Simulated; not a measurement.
# MgF2 (P4_2/mnm): Ge_Mg, q = +2, part 2 of 2

Aim: the structure, spin and electronic states of Ge_Mg in MgF2 (P4_2/mnm) with charge +2. The model is a cell of 72 host atoms with 1 Mg taken out and 1 Ge put in.

Plane-wave PAW DFT, PBEsol; relaxation and single points of a defect supercell at fixed charge in a uniform background.

So far: Starting point; Relaxing the atoms, PBEsol.

### Step 3. Single point on the relaxed structure

Level of this step: plane-wave PAW DFT, PBEsol; single point of a charged defect supercell on the structure relaxed with PBEsol; PAW set soft_1.

Defect states can disperse in a cell of this size, so the energy is taken again at a 2×2×2 shifted mesh, on the relaxed structure. This run also reports how far each state near the gap is spread.

The sampling is now a 2×2×2 shifted mesh.

qp2.point/input.yaml

```yaml
crystal:
  checkpoint: "../qp2.relax.run"
  host: checkpoint
total_charge: 2
basis:
  ecutwfc: 420
  xc_grid: 2
hamiltonian:
  xc: pbesol
  pseudopotentials: { kind: paw, paw: { folder: soft_1 }, xc_functional: pbe }
kpoints:
  mp_grid: { grid: [2, 2, 2], shift: [0.5, 0.5, 0.5] }
scf:
  occupations: { method: fermi_dirac, width: 0.01 }
  max_iter: 60
output:
  forces: true
  eigenvalues: true
  charged_corrections:
    epsilon: [2.03, 2.03, 2.06]
    static_epsilon: [5.73, 5.73, 4.84]
    defect_position: [0.5, 0.5, 0.666667]
  eigenstates: { localisation: true }
  populations: true
  band_densities: [{ bands: [v1, v1] }, { bands: [c1, c1] }]
  write_density: true
  write_potential: true
  volumetric_format: npy
  elf: true
checkpoint:
  read: "../qp2.relax.run"
  write: "../qp2.point.run"
  compress: false
  write_wavefunctions: false
  write_every: 100000
```

The run is started by

```console
$ dft run input.yaml --threads 4 --pin off --max-ram 15073MiB --backend cpu --events-out ev --progress --plain --runs-dir out
```

Numbers of over 12 decimals in the logs are rounded to 6 here.

The log of the run:

```text
[...]
crystal.checkpoint: the structure is that of <dir>, a `relax` run, at its step 6: its result, under pbesol at a charge of 2 e; 72 atoms read, 0 with a starting moment; crystal.structure_sha256 for this input is
[...]
Crystal: 72 atoms, lattice volume = 791.292 Å³
Basis set: ecut = 420 eV, 15483 PW (Γ), exchange–correlation on 128×128×128 points (8 copies of the dense FFT grid, shifted against one another)
Bands: 361, of which v1, the nominal top of the filled ones, is band 289 counted from 1 (288 counted from 0)
Symmetry: 1 space group operations
[...]
k-points: 4 of 8 (time reversal used)
[...]
Stability of the state it starts from, as read at its close in the unpolarized treatment: not read negative (Ritz values of 1 − χ₀K, real part plus size of imaginary part, from 0.99 to 1.2, by its mixing steps under no symmetry)
[...]
iter 1 solved again at ethr=2.86e-8 eV; its pass at ethr=3.10e-3 eV (dr2=1.65e-4 eV) is discarded
[...]
SCF iter   3: F=-86778.552463 eV  HF=-86778.552463 eV  |F-HF|=1.35e-8  |Δ(HF+E_count)|=   5.12e-7  Δρ=2.74e-6  dr2=2.98e-8  ethr=1.73e-11  ⟨swp⟩=12.8  Hψ=10011  notcnv=0
SCF 1 converged in 3 iterations: F = -86778.552463 eV  dr2 = 2.98e-8
[...]
SCF converged after 3 iterations
Free energy (F): -86778.552463 eV
[...]
Internal energy: -86778.552463 eV  (E = F + TS)
E sigma→0 (E₀):  -86778.552463 eV
Fermi energy:    4.916972 eV
[...]
--- Forces (eV/Å), atoms counted from 1 ---
  atom   1  Mg     0.00001762     0.00025992    -0.00012194
  atom   2  Mg     0.00030814     0.00028450     0.00012812
  [... 12 atoms left out ...]
  atom  15  F     -0.00054841    -0.00118174     0.00003095
  [... 12 atoms left out ...]
  atom  28  F      0.00025376     0.00017495    -0.00169972
  [... 5 atoms left out ...]
  atom  34  F     -0.00020362    -0.00012610     0.00142962
  atom  35  F      0.00000069    -0.00046705    -0.00027906
  [... 12 atoms left out ...]
  atom  48  F      0.00075932    -0.00030247    -0.00163670
  [... 5 atoms left out ...]
  atom  54  F      0.00043624     0.00014027     0.00176139
  [... 1 atom left out ...]
  atom  56  Mg     0.00009324     0.00014411    -0.00901964
  [... 5 atoms left out ...]
  atom  62  Mg    -0.00038020     0.00052421     0.00934623
  [... 5 atoms left out ...]
  atom  68  Ge    -0.00004735    -0.00060601    -0.00004791
  [... 2 atoms left out ...]
  atom  71  F      0.00096791     0.00127144    -0.00032983
  [... 1 atom left out ...]
  max |Σ_I F_I| component: 4.84e-6 eV/Å
[...]
F Makov-Payne    = n/a  (the rows are of the electrons' constant alone; dft place-levels tells what screens the charge)
[...]
--- Band table (eV) ---
[...]
[... further k-points left out ...]
--- Löwdin populations: 72 sites ---
  site symbol       q [e]
     0     Mg      8.3400
     1     Mg      8.3386
  [... 12 atoms left out ...]
    14      F      7.5079
  [... 12 atoms left out ...]
    27      F      7.5108
  [... 5 atoms left out ...]
    33      F      7.5108
    34      F      7.7720
  [... 12 atoms left out ...]
    47      F      7.5108
  [... 5 atoms left out ...]
    53      F      7.5108
  [... 1 atom left out ...]
    55     Mg      8.3304
  [... 5 atoms left out ...]
    61     Mg      8.3304
  [... 5 atoms left out ...]
    67     Ge     12.2679
  [... 2 atoms left out ...]
    70      F      7.5079
  [... 1 atom left out ...]
  spilling = 0.004259 (of n_electrons = 578.000000)
--- Band densities, each state counted as filled ---
  window                                       electrons  max residual (eV)  cut levels
  bands: [v1, v1]                               2.000000            9.3e-10           0
  bands: [c1, c1]                               2.000000             1.8e-4           0
```

The job ended after 85 s (4 threads of Arm Neoverse V1, shared host; peak memory 4.9 GiB; 5.6 min of CPU time).

In the SCF lines HF is the Harris–Foulkes energy and dr2 the Hartree energy of the density residual, in eV; the loop may stop once dr2 is under the threshold and the program's other checks hold. Hψ counts applications of the Hamiltonian.

Under PBEsol at a 2×2×2 shifted mesh the largest force component on this structure is 0.01 eV/Å.

States next to the filling edge at the first k-point, on the run's own zero (eigenstates.tsv). The participation number counts the atoms that a state is spread over, of 72; bands count from 0.

| spin | band | energy (eV) | occupation | participation | largest share on | share |
| --- | --- | --- | --- | --- | --- | --- |
| both | 283 | 2.067 | 2.00 | 23.9 | F10 | 0.06 |
| both | 284 | 2.075 | 2.00 | 25.4 | F69 | 0.07 |
| both | 285 | 2.136 | 2.00 | 33.0 | F69 | 0.05 |
| both | 286 | 2.165 | 2.00 | 19.8 | F4 | 0.08 |
| both | 287 | 2.175 | 2.00 | 18.8 | F6 | 0.08 |
| both | 288 | 2.342 | 2.00 | 32.1 | F24 | 0.05 |
| both | 289 | 7.489 | 0.00 | 6.3 | Ge68 | 0.33 |
| both | 290 | 10.021 | 0.00 | 69.9 | Ge68 | 0.02 |
| both | 291 | 10.914 | 0.00 | 52.3 | F3 | 0.04 |
| both | 292 | 10.948 | 0.00 | 54.0 | Ge68 | 0.03 |
| both | 293 | 11.411 | 0.00 | 53.3 | F11 | 0.04 |

Under PBEsol at the first k-point of a 2×2×2 shifted mesh, the highest filled state is spread over 32 of 72 atoms, and the lowest empty one, 5.15 eV above it, is spread over 6 of 72 atoms.

Löwdin populations of the atoms near the centre, and their excess over far atoms of the same element, which can also hold differences between inequivalent host sites (the log counts sites from 0):

| atom | distance from the centre (Å) | electrons | excess |
| --- | --- | --- | --- |
| Ge68 | 0.00 | 12.268 | - |
| F15 | 1.81 | 7.508 | -0.265 |
| F71 | 1.82 | 7.508 | -0.265 |
| F28 | 1.82 | 7.511 | -0.262 |
| F48 | 1.82 | 7.511 | -0.262 |
| F34 | 1.82 | 7.511 | -0.262 |
| F54 | 1.82 | 7.511 | -0.262 |
| Mg62 | 3.13 | 8.330 | -0.009 |

Smooth density of the highest filled band in the ab plane at fractional z = 0.667, through the centre, with atoms of Mg and F and Ge within 0.45 Å of it.

Ten steps, logarithmic in the rise over the least value, from '_' (0.000 Å⁻³) to '@' (0.059 Å⁻³), each cell a mean:
```
______________....______________________......______
____________..--==--..________________..--++==..____
____________::++%%##::..______________--**@@##::..__
____________::++%%%%##==..____________::**@@@@%%==..
______________::--####--..____________..::==@@%%==..
____..::::______..----::__________________--++==::..
__..==**++..______....____________________......____
__::++%%##==::________________..::..________________
__..--**@@##==..______________..::--..______________
______--##**--..________________..::..______________
______..::::..______________________________________
____________________________________________________
________________________________________......______
________________....__________________..--====..____
________________::--..________________::++%%##--..__
________________..::--..______________..==##%%##--..
__________________....__________________..==%%**--..
__..::----..__________________..::..______::==--::__
__::++##**..________________..==**==..______....____
__--**@@@@**--..____________::++@@##++::..__________
__..==**@@@@++::____________..==**@@%%==..__________
______--##**==..______________..--**++--..__________
______..----..__________________..::::..____________
____________________________________________________
```
Columns run along a (9.3 Å), rows up along b (9.3 Å). Atoms in or near the plane, at fractional coordinates: Mg at (0.00, 0.00), F at (0.36, 0.36), F at (0.16, 0.16), Mg at (0.00, 0.50), F at (0.35, 0.85), F at (0.15, 0.65), Mg at (0.50, 0.00), F at (0.85, 0.35), F at (0.65, 0.15), Ge at (0.50, 0.50), F at (0.84, 0.84), F at (0.64, 0.64).

Smooth density of the lowest empty band in the ab plane at fractional z = 0.667, through the centre, with atoms of Mg and F and Ge within 0.45 Å of it.

Ten even steps from '_' (-0.57 Å⁻³) to '@' (0.52 Å⁻³), each cell a mean:
```
++++++++++++++++++++++++++++++++++++++++++++++++++++
++++++++++++++++++++++++++++++++++++++++++++++++++++
++++++++++++++++++++++++++++++++++++++++++++++++++++
++++++++++++++++++++++++++++++++++++++++++++++++++++
++++++++++++++++++++++++++++++++++++++++++++++++++++
++++++++++++++++++++++++++++++++++++++++++++++++++++
++++++++++++++++++++++++++++++++++++++++++++++++++++
++++++++++++++++++++++++++++++++++**++++++++++++++++
++++++++++++++++++++++++++++++**@@**++++++++++++++++
++++++++++++++++++++++******++++%%**++++++++++++++++
++++++++++++++++++++++####****++++++++++++++++++++++
++++++++++++++++++++**##--__****++++++++++++++++++++
++++++++++++++++++++++**++--****++++++++++++++++++++
++++++++++++++++++++++++**####**++++++++++++++++++++
++++++++++++++++++%%@@++++**++++++++++++++++++++++++
++++++++++++++++****##++++++++++++++++++++++++++++++
++++++++++++++++++++++++++++++++++++++++++++++++++++
++++++++++++++++++++++++++++++++++++++++++++++++++++
++++++++++++++++++++++++++++++++++++++++++++++++++++
++++++++++++++++++++++++++++++++++++++++++++++++++++
++++++++++++++++++++++++++++++++++++++++++++++++++++
++++++++++++++++++++++++++++++++++++++++++++++++++++
++++++++++++++++++++++++++++++++++++++++++++++++++++
++++++++++++++++++++++++++++++++++++++++++++++++++++
```
Columns run along a (9.3 Å), rows up along b (9.3 Å). Atoms in or near the plane, at fractional coordinates: Mg at (0.00, 0.00), F at (0.36, 0.36), F at (0.16, 0.16), Mg at (0.00, 0.50), F at (0.35, 0.85), F at (0.15, 0.65), Mg at (0.50, 0.00), F at (0.85, 0.35), F at (0.65, 0.15), Ge at (0.50, 0.50), F at (0.84, 0.84), F at (0.64, 0.64).

ELF in the ab plane at fractional z = 0.667, through the centre, with atoms of Mg and F and Ge within 0.45 Å of it. It is the smooth field of the valence electrons, not physical close to the nuclei.

Ten even steps from '_' (0.01) to '@' (0.80), each cell a mean:
```
----__________..----....------__________..----....--
::__________::**%%@@##::..::..________::**%%@@##....
____________==@@@@@@@@##..____________==@@@@@@@@##..
____________++@@%%**@@@@--__________..**@@%%##@@%%--
____________--%%@@@@@@%%--____________==@@@@@@@@##::
____::++++::..--##%%##==______..--::__..++%%%%##==__
__--##@@@@%%--__..::..______--##@@%%++..__::::..____
__**@@@@%%@@##::__________..**@@@@@@%%==____________
__++@@%%##@@%%::__________..**@@##%%@@**____________
__::##@@@@@@**..______..::::==%%@@@@@@++____________
--::..++##++::______..::....::++####++::________..--
..--..__..__________..::..::..::::....__________::--
----__________..--====::......::..______..----....--
::..________..**@@@@%%++::::::..______::**@@@@##::..
____________::%%@@%%%%%%--....________==@@@@@@@@##..
____________::%%@@##@@@@==____________++@@%%##@@%%--
______________==%%@@@@%%--____________::%%@@@@@@##::
____--++**==....--****--______--++++--..--##%%##==__
__--##@@@@@@++..____________--%%@@@@%%==__..::..____
__++@@@@##@@%%--__________..**@@@@%%@@##::__________
__++@@@@##@@%%--____________++@@%%##@@%%::__________
__..**@@@@@@**..____________..##@@@@@@**..__________
--::..++**++::________..----::..++##++::________..--
..--..________________::::..--..__..____________::--
```
Columns run along a (9.3 Å), rows up along b (9.3 Å). Atoms in or near the plane, at fractional coordinates: Mg at (0.00, 0.00), F at (0.36, 0.36), F at (0.16, 0.16), Mg at (0.00, 0.50), F at (0.35, 0.85), F at (0.15, 0.65), Mg at (0.50, 0.00), F at (0.85, 0.35), F at (0.65, 0.15), Ge at (0.50, 0.50), F at (0.84, 0.84), F at (0.64, 0.64).

From the caveats of place-levels on the PBEsol run of this state at a 2×2×2 shifted mesh, each cut to its opening words:

- charge +2: it parts from the run at its places by a charge that spreads by about 2 Å along one vector (1.6 Å or more is wide), by its potential at epsilon [2.03, 2.03, [...]
- charge +2: its alignment with the host at atomic sites is doubtful: the mean over the far sites moves by +0.1244 eV from their farther parts to their nearer, more than [...]
- charge +2: its displacements don't fall off away from the defect: farther atoms stand 0.016 Å off the host's places

### Step 4. What came out

| Quantity | Value |
| --- | --- |
| charge | +2 |
| total moment | none, the run has no spin polarisation |
| energy gained in the first finished relaxation of this state as set up | 3.26 eV, from the randomly displaced start |
| largest displacement from the ideal sites | 0.19 Å |
| neighbours of Ge68 | F 1.82, F 1.82, F 1.82, F 1.82, F 1.82, F 1.82 Å |
| move of Ge68 off its site | 0.00 Å |
| highest filled state at the first k-point | spread over 32 of 72 atoms |
| lowest empty state at the first k-point | 5.15 eV above it, spread over 6 of 72 atoms |

What this shows: At charge +2 the cell relaxes by 3.26 eV from its start (a figure that depends in part on that start) in its first finished relaxation; after the last one (PBEsol) atoms stand up to 0.19 Å from the ideal sites; at the first k-point the highest filled state is spread over 32 of 72 atoms and the lowest empty one lies 5.15 eV above it. place-levels (PBEsol) holds charge +2 at 0 μB, and puts (+2/+1) at 2.96 eV (no change of the lowest state) above the valence top, with a gap of 6.89 eV. The energy fell by 3.257 eV from the randomly displaced start; against the sites as typed, F48 ends farthest off, by 0.19 Å, once the mean shift is taken out. Against a neutral run at the same places, place-levels reads the difference in charge as wide (1.99 Å where it is widest against the cell, wide from 1.59 Å); the carrier so read can be that of either run. Keep in mind: PBEsol makes the gap too small and tends to spread out bound carriers.

[Logs are printed without paths, hosts, clocks, repeated set-up lines and the standing remarks that a program may print on its own settings, such as how far it seeks lower states.]

[Hosts, paths, dates, database ids (printed as entryN), source tags and the programs' standing remarks are cut or masked in the printed files.]

[A defect's name tells the site on which it was built; relaxed atoms can leave that site.]

[For some hosts the program warned that the k-mesh of the response run may be too coarse for force constants and the static dielectric constant; such warnings are not shown here.]
